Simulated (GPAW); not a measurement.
# Magnetic state of FePt3 (Isoferroplatinum) from several starts

Aim: find out whether FePt3 (Isoferroplatinum) carries moments, and which collinear order costs least.

Calculated with GPAW 26.7.0; PBE; plane waves with GPAW's PAW setups, scalar-relativistic.

### Step 1. The structure

It takes space group Pm-3m (No. 221, cubic). The conventional cell has a = 3.864 Å, b = 3.864 Å, c = 3.864 Å, α = 90.00°, β = 90.00°, γ = 90.00°. Fe has 12 Pt at 2.73 Å nearest. Nearest to Pt lie 4 Fe at 2.73 Å and 8 Pt at 2.73 Å. Farther neighbours are not listed.

### Step 2. Run 1 (ferro +)

The parallel start comes first: it fits the smallest cell, keeps the most symmetry and shows whether parallel moments form.

Input file order1.py:

```python
import json
import numpy as np
from ase import Atoms
from ase.parallel import paropen, parprint
from gpaw import GPAW

atoms = Atoms(['Fe', 'Pt', 'Pt', 'Pt'],
    cell=[[3.864, 0.0, 0.0],
         [0.0, 3.864, 0.0],
         [0.0, 0.0, 3.864]],
    scaled_positions=[[0.0, 0.0, 0.0],
         [0.0, 0.5, 0.5],
         [0.5, 0.0, 0.5],
         [0.5, 0.5, 0.0]],
    pbc=True,
    magmoms=[2.8, 0.0, 0.0, 0.0])
atoms.calc = GPAW(mode={'name': 'pw', 'ecut': 550},
    xc='PBE',
    kpts={'size': (8, 8, 8), 'gamma': True},
    occupations={'name': 'marzari-vanderbilt', 'width': 0.1},
    convergence={'density': 1e-05, 'energy': 1e-05},
    maxiter=200,
    mixer={'name': 'pulay', 'beta': 0.1, 'nmaxold': 5, 'weight': 100},
    symmetry={'tolerance': 1e-4},
    txt='order1.txt')
e = atoms.get_potential_energy(force_consistent=True)
res = {'free_energy': e, 'energy_sigma0': atoms.get_potential_energy(), 'fermi_energy': atoms.calc.get_fermi_level()}
res['moments'] = atoms.get_magnetic_moments().tolist()
res['total'] = atoms.get_magnetic_moment()
parprint('site moments (muB):', np.round(res['moments'], 3))
parprint(f"total moment: {res['total']:.3f} muB")
parprint(f'free energy: {e:.6f} eV')
atoms.calc.write('order1.gpw')
with paropen('results.json', 'w') as f:
    json.dump(res, f)
```

Launch:

```console
OMP_NUM_THREADS=1 mpirun -n 2 gpaw python order1.py > order1.log
```

The program printed:

```text
site moments (muB): [3.164 0.354 0.354 0.354]
total moment: 4.257 muB
free energy: -29.044069 eV

--- order1.txt ---
Input parameters:
  mode=PW(ecut=550),
  convergence={'density': 1e-05, 'energy': 1e-05},
  kpts=MonkhorstPack(size=(8, 8, 8), gamma=True),
  maxiter=200,
  mixer=Pulay(name='pulay', nmaxold=5, beta=0.1, weight=100, sigma=0.015, g_ss=None),
  occupations=Occupations(name='marzari-vanderbilt', width=0.1),
  symmetry=Symmetry(tolerance=0.0001),
  xc=XC(name='PBE')

Diagonalizing LCAO Hamiltonian
Converting LCAO to pw mode
   .--------.
  /|        |
 * |        |
 | |        |
 |Pt        |
 | .-Pt-----.
 |/    Pt  /
 Fe-------*

Atoms  # Å, Bohr magnetons
|   | symbol |        x |        y |        z |    initial magnetic moments |
|---|--------|----------|----------|----------|-----------------------------|
| 0 |     Fe | 0.000000 | 0.000000 | 0.000000 | ( 0.0000,  0.0000,  2.8000) |
| 1 |     Pt | 0.000000 | 1.932000 | 1.932000 | ( 0.0000,  0.0000,  0.0000) |
| 2 |     Pt | 1.932000 | 0.000000 | 1.932000 | ( 0.0000,  0.0000,  0.0000) |
| 3 |     Pt | 1.932000 | 1.932000 | 0.000000 | ( 0.0000,  0.0000,  0.0000) |

Unit cell  # Å
| periodic |        x |        y |        z |  lengths |    angles |
|----------|----------|----------|----------|----------|-----------|
|      yes | 3.864000 | 0.000000 | 0.000000 | 3.864000 | 90.000000 |
|      yes | 0.000000 | 3.864000 | 0.000000 | 3.864000 | 90.000000 |
|      yes | 0.000000 | 0.000000 | 3.864000 | 3.864000 | 90.000000 |

Number of symmetries: 48

BZ-sampling:
  Number of BZ points: 512
  Number of IBZ points: 35

  Monkhorst-Pack size: [8, 8, 8]
  Monkhorst-Pack shift: [0.0625, 0.0625, 0.0625]

K-points  # in reciprocal-cell coordinates
|     |                                coordinates |     weight |
|-----|--------------------------------------------|------------|
|   0 | (  0.00000000,   0.00000000,   0.00000000) | 0.00195312 |
|   1 | (  0.12500000,   0.00000000,   0.00000000) | 0.01171875 |
|   2 | (  0.12500000,   0.12500000,   0.00000000) | 0.02343750 |
|   3 | (  0.12500000,   0.12500000,   0.12500000) | 0.01562500 |
|   4 | (  0.25000000,   0.00000000,   0.00000000) | 0.01171875 |
|   5 | (  0.25000000,   0.12500000,   0.00000000) | 0.04687500 |
|   6 | (  0.25000000,   0.12500000,   0.12500000) | 0.04687500 |
|   7 | (  0.25000000,   0.25000000,   0.00000000) | 0.02343750 |
|   8 | (  0.25000000,   0.25000000,   0.12500000) | 0.04687500 |
|   9 | (  0.25000000,   0.25000000,   0.25000000) | 0.01562500 |
| ... |                                            |            |
|  34 | (  0.50000000,   0.50000000,   0.50000000) | 0.00195312 |

Plane wave coefficients: 1743
Cutoff: 550.0 eV

Spin-components: 2 (collinear spins)
Bands:           40
Projectors:      24
Spin-degeneracy: 1
Datatype:        complex128

Parallelization:
  kpt:    2
  domain: 1
  band:   1

Density:
  Valence electrons: 56.0
  Components: 2
  Grid points: [21 21 21]
  Charge: 0.0  # |e|

Potential:
  Grid points: [21 21 21]

species:
  Fe:
    name:    Iron
    Z:       26.0
    valence: 8
    core:    18
    charge:  0.0  # [|e|]
    compensation charges:
      type: gauss
      rc: 0.33  # [Å]
      lmax: 2
    cutoffs:
      filter: 2.06  # [Å]
      core: 2.67  # [Å]
    projectors
    | kind |    occ | energy [eV] | rcut [Å] |
    |------|--------|-------------|----------|
    |   4s |  2.000 |      -5.291 |    1.164 |
    |   4p |  0.000 |      -1.326 |    1.058 |
    |   3d |  6.000 |      -7.505 |    1.058 |
    |    s |        |      21.920 |    1.164 |
    |    p |        |      25.885 |    1.058 |
    |    d |        |      19.706 |    1.058 |

    Using partial waves for Fe as LCAO basis

  Pt:
    name:    Platinum
    Z:       78.0
    valence: 16
    core:    62
    charge:  0.0  # [|e|]
    compensation charges:
      type: gauss
      rc: 0.41  # [Å]
      lmax: 2
    cutoffs:
      filter: 2.26  # [Å]
      core: 2.26  # [Å]
    projectors
    | kind |    occ | energy [eV] | rcut [Å] |
    |------|--------|-------------|----------|
    |   6s |  1.000 |      -5.628 |    1.307 |
    |   5p |  6.000 |     -56.051 |    1.371 |
    |   6p |  0.000 |      -0.845 |    1.371 |
    |   5d |  9.000 |      -6.153 |    1.307 |
    |    s |        |      21.583 |    1.307 |
    |    d |        |      21.058 |    1.307 |

    Using partial waves for Pt as LCAO basis

Reference energy: -1535745.542902  # eV

eigensolver:
  PPCG
  Converge bands: occupied
  niter=2

density mixing:
  Pulay-Mixer
  Linear mixing parameters: 0.1
  Old densities: 5
  Fourier metric: weight=100, sigma=0.015

occupation numbers:
  Marzari-Vanderbilt:
    width: 0.1000  # eV

poisson solver:
  ecut: 4400.0  # eV

xc functional:
  name: PBE with 2 nearest neighbor stencil

convergence criteria:
- Maximum integral of absolute [dens]ity change: 1e-05 electrons / valence electron
- Maximum [total energy] change in last 3 cyles: 1e-05 eV / valence electron
- Maximum integral of absolute [eigenst]ate change: 4e-08 eV^2 / valence electron
maximum number of iterations: 200

SCF iterations
|iter     |      energy | eigst |  dens |  magmom |
|---------|-------------|-------|-------|---------|
|iter:   1|       0s |  -34.025949 | +0.29 |       |  +2.8019|
|iter:   2|       4s |  -31.746464 | -0.97 | -0.76 |  +2.6990|
|iter:   3|       8s |  -29.558583 | -1.68 | -1.04 |  +2.7809|
|iter:   4|      12s |  -29.572650 | -1.43 | -1.18 |  +3.2092|
|iter:   5|      16s |  -29.051070 | -2.20 | -1.17 |  +3.1575|
|iter:   6|      20s |  -29.496677 | -2.66 | -1.37 |  +3.0586|
|iter:   7|      24s |  -29.084917 | -1.79 | -1.20 |  +4.0278|
|iter:   8|      28s |  -29.047357 | -2.90 | -1.65 |  +3.8090|
|iter:   9|      32s |  -29.042492 | -3.10 | -1.72 |  +4.1036|
|iter:  10|      35s |  -29.042078 | -4.24 | -2.29 |  +4.0983|
|iter:  11|      39s |  -29.041966c| -4.86 | -2.24 |  +4.1354|
|iter:  12|      43s |  -29.042606 | -4.93 | -2.45 |  +4.1739|
|iter:  13|      47s |  -29.043454 | -4.96 | -2.68 |  +4.2067|
|iter:  14|      51s |  -29.043559 | -6.38 | -2.91 |  +4.2122|
|iter:  15|      55s |  -29.043960c| -5.30 | -2.95 |  +4.2392|
|iter:  16|      58s |  -29.044017c| -6.10 | -3.31 |  +4.2408|
|iter:  17|      62s |  -29.044043c| -6.82 | -3.41 |  +4.2442|
|iter:  18|      66s |  -29.044068c| -6.00 | -3.49 |  +4.2574|
|iter:  19|      70s |  -29.044067c| -7.58c| -3.93 |  +4.2570|
|iter:  20|      74s |  -29.044066c| -7.96c| -4.01 |  +4.2566|
|iter:  21|      76s |  -29.044066c| -7.51c| -4.08 |  +4.2561|
|iter:  22|      78s |  -29.044065c| -7.96c| -4.06 |  +4.2558|
|iter:  23|      82s |  -29.044067c| -7.67c| -4.05 |  +4.2557|
|iter:  24|      86s |  -29.044068c| -7.82c| -4.21 |  +4.2564|
|iter:  25|      88s |  -29.044069c| -7.61c| -4.54 |  +4.2568|
|iter:  26|      90s |  -29.044069c| -8.37c| -4.81 |  +4.2569|
|iter:  27|      92s |  -29.044069c| -8.24c| -4.84 |  +4.2572|
|iter:  28|      94s |  -29.044069c| -8.38c| -5.00c|  +4.2572|

Converged in 28 steps
Energy contributions relative to reference atoms: (reference = -1535745.542902)

Energy contributions:
  Kinetic:           0.451514
  Coulomb:          -3.714593
  Zero:             -1.532829
  External:          0.000000
  Xc:              -24.245376
  Entropy:          -0.002786
  Spinorbit:         0.000000
  ----------------------------
  Free energy:     -29.044069
  Extrapolated:    -29.044069

dipole moment: (-22.656161, -22.656161, -22.656161)  # |e|*Ang

Total magnetic moment: (0.000000, 0.000000, 4.257172)

Local magnetic moments
|        x |        y |        z |
|----------|----------|----------|
| 0.000000 | 0.000000 | 3.163585 |  # Fe   0
| 0.000000 | 0.000000 | 0.353832 |  # Pt   1
| 0.000000 | 0.000000 | 0.353832 |  # Pt   2
| 0.000000 | 0.000000 | 0.353832 |  # Pt   3

Fermi level: 11.852
Eigenvalues  # (at kpt = [0.000, 0.000, 0.000])
| band index |      eig [eV] | occ [0-1] |      eig [eV] | occ [0-1] |
|------------|---------------|-----------|---------------|-----------|
|          0 |       -41.440 |     1.000 |       -41.181 |     1.000 |
|        ... |               |           |               |           |
|         16 |         7.939 |     1.000 |         8.872 |     1.000 |
|         17 |         7.939 |     1.000 |         8.872 |     1.000 |
|         18 |         7.939 |     1.000 |         8.872 |     1.000 |
|         19 |         9.362 |     1.000 |        10.738 |     1.000 |
|         20 |         9.362 |     1.000 |        10.738 |     1.000 |
|         21 |        10.800 |     1.000 |        12.016 |     0.002 |
|         22 |        10.800 |     1.000 |        12.535 |     0.000 |
|         23 |        10.800 |     1.000 |        12.535 |     0.000 |
|         24 |        10.943 |     1.000 |        12.535 |     0.000 |
|         25 |        10.943 |     1.000 |        12.827 |     0.000 |
|         26 |        11.735 |     1.066 |        12.827 |     0.000 |
|         27 |        12.234 |     0.000 |        13.008 |     0.000 |
|         28 |        12.234 |     0.000 |        13.008 |     0.000 |
|         29 |        12.234 |     0.000 |        13.008 |     0.000 |
|         30 |        13.392 |     0.000 |        13.501 |     0.000 |
|         31 |        13.392 |     0.000 |        13.501 |     0.000 |
|        ... |               |           |               |           |
|         39 |        24.269 |     0.000 |        24.243 |     0.000 |

No gap
No difference between direct/indirect transitions
```

It took 1.7 min on 2 MPI ranks of Arm Neoverse V2, shared host; peak memory 0.44 GiB; 3.4 min of CPU time.

Spin moment in the augmentation sphere by atom:

```
atom  spin moment in the augmentation sphere (μB)
 Fe1                                         3.16
 Pt2                                         0.35
 Pt3                                         0.35
 Pt4                                         0.35
```

Numbers from this step:

```yaml
magnetization: 4.257 μB
final_state: ferromagnetic
```

After 28 cycles the largest moment stands at 3.16 μB.

### Step 3. Run 2 (antiferro q=(0,1/2,1/2) +-)

Reversing part of the moments tests the sign of the couplings between them.

This order needs a doubled cell of 8 atoms. Its mesh is chosen so that both cells sample the same points.

Input file order2.py:

```python
import json
import numpy as np
from ase import Atoms
from ase.parallel import paropen, parprint
from gpaw import GPAW

atoms = Atoms(['Fe', 'Fe', 'Pt', 'Pt', 'Pt', 'Pt', 'Pt', 'Pt'],
    cell=[[3.864, 0.0, 0.0],
         [0.0, 7.728, 0.0],
         [0.0, 3.864, 3.864]],
    scaled_positions=[[0.0, 0.0, 0.0],
         [0.0, 0.5, 0.0],
         [0.0, 0.0, 0.5],
         [0.0, 0.5, 0.5],
         [0.5, 0.75, 0.5],
         [0.5, 0.25, 0.5],
         [0.5, 0.25, 0.0],
         [0.5, 0.75, 0.0]],
    pbc=True,
    magmoms=[2.8, -2.8, 0.0, 0.0, 0.0, 0.0, 0.0, 0.0])
atoms.calc = GPAW(mode={'name': 'pw', 'ecut': 550},
    xc='PBE',
    kpts={'size': (8, 4, 8), 'gamma': True},
    occupations={'name': 'marzari-vanderbilt', 'width': 0.1},
    convergence={'density': 1e-05, 'energy': 1e-05},
    maxiter=200,
    mixer={'name': 'pulay', 'beta': 0.1, 'nmaxold': 5, 'weight': 100},
    symmetry={'tolerance': 1e-4},
    txt='order2.txt')
e = atoms.get_potential_energy(force_consistent=True)
res = {'free_energy': e, 'energy_sigma0': atoms.get_potential_energy(), 'fermi_energy': atoms.calc.get_fermi_level()}
res['moments'] = atoms.get_magnetic_moments().tolist()
res['total'] = atoms.get_magnetic_moment()
parprint('site moments (muB):', np.round(res['moments'], 3))
parprint(f"total moment: {res['total']:.3f} muB")
parprint(f'free energy: {e:.6f} eV')
atoms.calc.write('order2.gpw')
with paropen('results.json', 'w') as f:
    json.dump(res, f)
```

Launch:

```console
OMP_NUM_THREADS=1 mpirun -n 2 gpaw python order2.py > order2.log
```

The program printed:

```text
UserWarning: Initial realspace grid (21,42,30) inconsistent with symmetries.
UserWarning: Initial realspace grid (21,42,30) inconsistent with symmetries.
UserWarning: Using symmetrized grid: (21,42,42).

UserWarning: Using symmetrized grid: (21,42,42).

--- order2.txt ---
Input parameters:
  mode=PW(ecut=550),
  convergence={'density': 1e-05, 'energy': 1e-05},
  kpts=MonkhorstPack(size=(8, 4, 8), gamma=True),
  maxiter=200,
  mixer=Pulay(name='pulay', nmaxold=5, beta=0.1, weight=100, sigma=0.015, g_ss=None),
  occupations=Occupations(name='marzari-vanderbilt', width=0.1),
  symmetry=Symmetry(tolerance=0.0001),
  xc=XC(name='PBE')

Diagonalizing LCAO Hamiltonian
Converting LCAO to pw mode

                 Pt
           Pt
              Pt
        Pt      Pt
          Fe
             Pt
       Fe

Atoms  # Å, Bohr magnetons
|   | symbol |        x |        y |        z |    initial magnetic moments |
|---|--------|----------|----------|----------|-----------------------------|
| 0 |     Fe | 0.000000 | 0.000000 | 0.000000 | ( 0.0000,  0.0000,  2.8000) |
| 1 |     Fe | 0.000000 | 3.864000 | 0.000000 | ( 0.0000,  0.0000, -2.8000) |
| 2 |     Pt | 0.000000 | 1.932000 | 1.932000 | ( 0.0000,  0.0000,  0.0000) |
| 3 |     Pt | 0.000000 | 5.796000 | 1.932000 | ( 0.0000,  0.0000,  0.0000) |
| 4 |     Pt | 1.932000 | 7.728000 | 1.932000 | ( 0.0000,  0.0000,  0.0000) |
| 5 |     Pt | 1.932000 | 3.864000 | 1.932000 | ( 0.0000,  0.0000,  0.0000) |
| 6 |     Pt | 1.932000 | 1.932000 | 0.000000 | ( 0.0000,  0.0000,  0.0000) |
| 7 |     Pt | 1.932000 | 5.796000 | 0.000000 | ( 0.0000,  0.0000,  0.0000) |

Number of symmetries: 8

BZ-sampling:
  Number of BZ points: 256
  Number of IBZ points: 65

  Monkhorst-Pack size: [8, 4, 8]
  Monkhorst-Pack shift: [0.0625, 0.125, 0.0625]

Plane wave coefficients: 3435
Cutoff: 550.0 eV

Spin-components: 2 (collinear spins)
Bands:           72
Projectors:      48
Spin-degeneracy: 1
Datatype:        complex128

Parallelization:
  kpt:    2
  domain: 1
  band:   1

Density:
  Valence electrons: 112.0
  Components: 2
  Grid points: [21 42 42]
  Charge: 0.0  # |e|

Potential:
  Grid points: [21 42 42]

[... setups left out ...]
Reference energy: -3071491.085805  # eV

convergence criteria:
- Maximum integral of absolute [dens]ity change: 1e-05 electrons / valence electron
- Maximum [total energy] change in last 3 cyles: 1e-05 eV / valence electron
- Maximum integral of absolute [eigenst]ate change: 4e-08 eV^2 / valence electron
maximum number of iterations: 200

SCF iterations
|iter     |      energy | eigst |  dens |  magmom |
|---------|-------------|-------|-------|---------|
|iter:   1|       0s |  -68.003540 | +0.36 |       |  +0.0000|
|iter:   2|      38s |  -63.445573 | -0.63 | -0.78 |  -0.0000|
|iter:   3|      76s |  -59.427386 | -1.32 | -1.07 |  -0.0000|
|iter:   4|     114s |  -58.841230 | -1.19 | -1.22 |  -0.0000|
|iter:   5|     152s |  -58.161533 | -2.08 | -1.34 |  +0.0000|
|iter:   6|     190s |  -58.173341 | -2.88 | -1.69 |  -0.0000|
|iter:   7|     229s |  -58.243915 | -2.91 | -1.76 |  +0.0000|
|iter:   8|     267s |  -58.277618 | -2.76 | -1.84 |  -0.0000|
|iter:   9|     305s |  -58.275080 | -3.69 | -2.16 |  +0.0000|
```

Elapsed: 6.4 min, on 2 MPI ranks; peak memory 1.1 GiB.

The run was cut off at its time limit.

It was cut off while still iterating. More time helps where the residual falls; where it has stalled, the mixing must change.

### Step 4. Start 3: antiferro q=(0,0,1/2) +-

An opposed order shows whether the pairs that it reverses prefer unlike signs.

This order needs a doubled cell of 8 atoms. Its mesh is chosen so that both cells sample the same points.

order3.py is the script of step 3 with these lines changed:

```diff
@@ -8,12 +8,12 @@
     cell=[[3.864, 0.0, 0.0],
-         [0.0, 7.728, 0.0],
-         [0.0, 3.864, 3.864]],
+         [0.0, 3.864, 0.0],
+         [0.0, 0.0, 7.728]],
     scaled_positions=[[0.0, 0.0, 0.0],
-         [0.0, 0.5, 0.0],
          [0.0, 0.0, 0.5],
-         [0.0, 0.5, 0.5],
-         [0.5, 0.75, 0.5],
-         [0.5, 0.25, 0.5],
-         [0.5, 0.25, 0.0],
-         [0.5, 0.75, 0.0]],
+         [0.0, 0.5, 0.25],
+         [0.0, 0.5, 0.75],
+         [0.5, 0.0, 0.25],
+         [0.5, 0.0, 0.75],
+         [0.5, 0.5, 0.0],
+         [0.5, 0.5, 0.5]],
     pbc=True,
@@ -22,3 +22,3 @@
     xc='PBE',
-    kpts={'size': (8, 4, 8), 'gamma': True},
+    kpts={'size': (8, 8, 4), 'gamma': True},
     occupations={'name': 'marzari-vanderbilt', 'width': 0.1},
@@ -28,3 +28,3 @@
     symmetry={'tolerance': 1e-4},
-    txt='order2.txt')
+    txt='order3.txt')
 e = atoms.get_potential_energy(force_consistent=True)
@@ -36,3 +36,3 @@
 parprint(f'free energy: {e:.6f} eV')
-atoms.calc.write('order2.gpw')
+atoms.calc.write('order3.gpw')
 with paropen('results.json', 'w') as f:
```

Launch:

```console
OMP_NUM_THREADS=1 mpirun -n 2 gpaw python order3.py > order3.log
```

The program printed:

```text
site moments (muB): [ 3.211 -3.211 -0.    -0.    -0.    -0.     0.16  -0.16 ]
total moment: -0.000 muB
free energy: -58.240946 eV

--- order3.txt ---
Input parameters:
  mode=PW(ecut=550),
  convergence={'density': 1e-05, 'energy': 1e-05},
  kpts=MonkhorstPack(size=(8, 8, 4), gamma=True),
  maxiter=200,
  mixer=Pulay(name='pulay', nmaxold=5, beta=0.1, weight=100, sigma=0.015, g_ss=None),
[...]
|         46 |         9.844 |     1.000 |         9.844 |     1.000 |
[...]
|         56 |        12.399 |     0.000 |        12.399 |     0.000 |
|         57 |        12.457 |     0.000 |        12.457 |     0.000 |
|         58 |        12.457 |     0.000 |        12.457 |     0.000 |
|        ... |               |           |               |           |
|         71 |        20.531 |     0.000 |        20.531 |     0.000 |

No gap
No difference between direct/indirect transitions

[key lines of the parts left out:]
Free energy:     -58.240946
Converged in 24 steps
dipole moment: (-45.346155, -45.346155, -45.333804)  # |e|*Ang
Fermi level: 11.768
```

Elapsed: 6.9 min, on 2 MPI ranks; peak memory 0.81 GiB; 14 min of CPU time.

Spin moment in the augmentation sphere by atom:

```
atom  spin moment in the augmentation sphere (μB)
 Fe1                                         3.21
 Fe2                                        -3.21
 Pt3                                         0.00
 Pt4                                         0.00
 Pt5                                         0.00
 Pt6                                         0.00
 Pt7                                         0.16
 Pt8                                        -0.16
```

Read from the output:

```
magnetization : 0 μB
final state   : antiferromagnetic
```

It lies 76.4 meV a seeded atom under the first start, and its largest moment is 3.21 μB against 3.16 μB.

(Continued in part 2 of 2.)

[Logs and program files are shortened in this print: banners, set-up blocks, solver, clock and traceback lines can be left out without a mark of their own.]

[Logs are printed without paths, hosts, clocks, repeated set-up lines and the standing remarks that a program may print on its own settings, such as how far it seeks lower states.]

[Hosts, paths, dates, database ids (printed as entryN), source tags and the programs' standing remarks are cut or masked in the printed files.]

[Where a cell is said to come from a database of computed structures, the database is the Materials Project.]
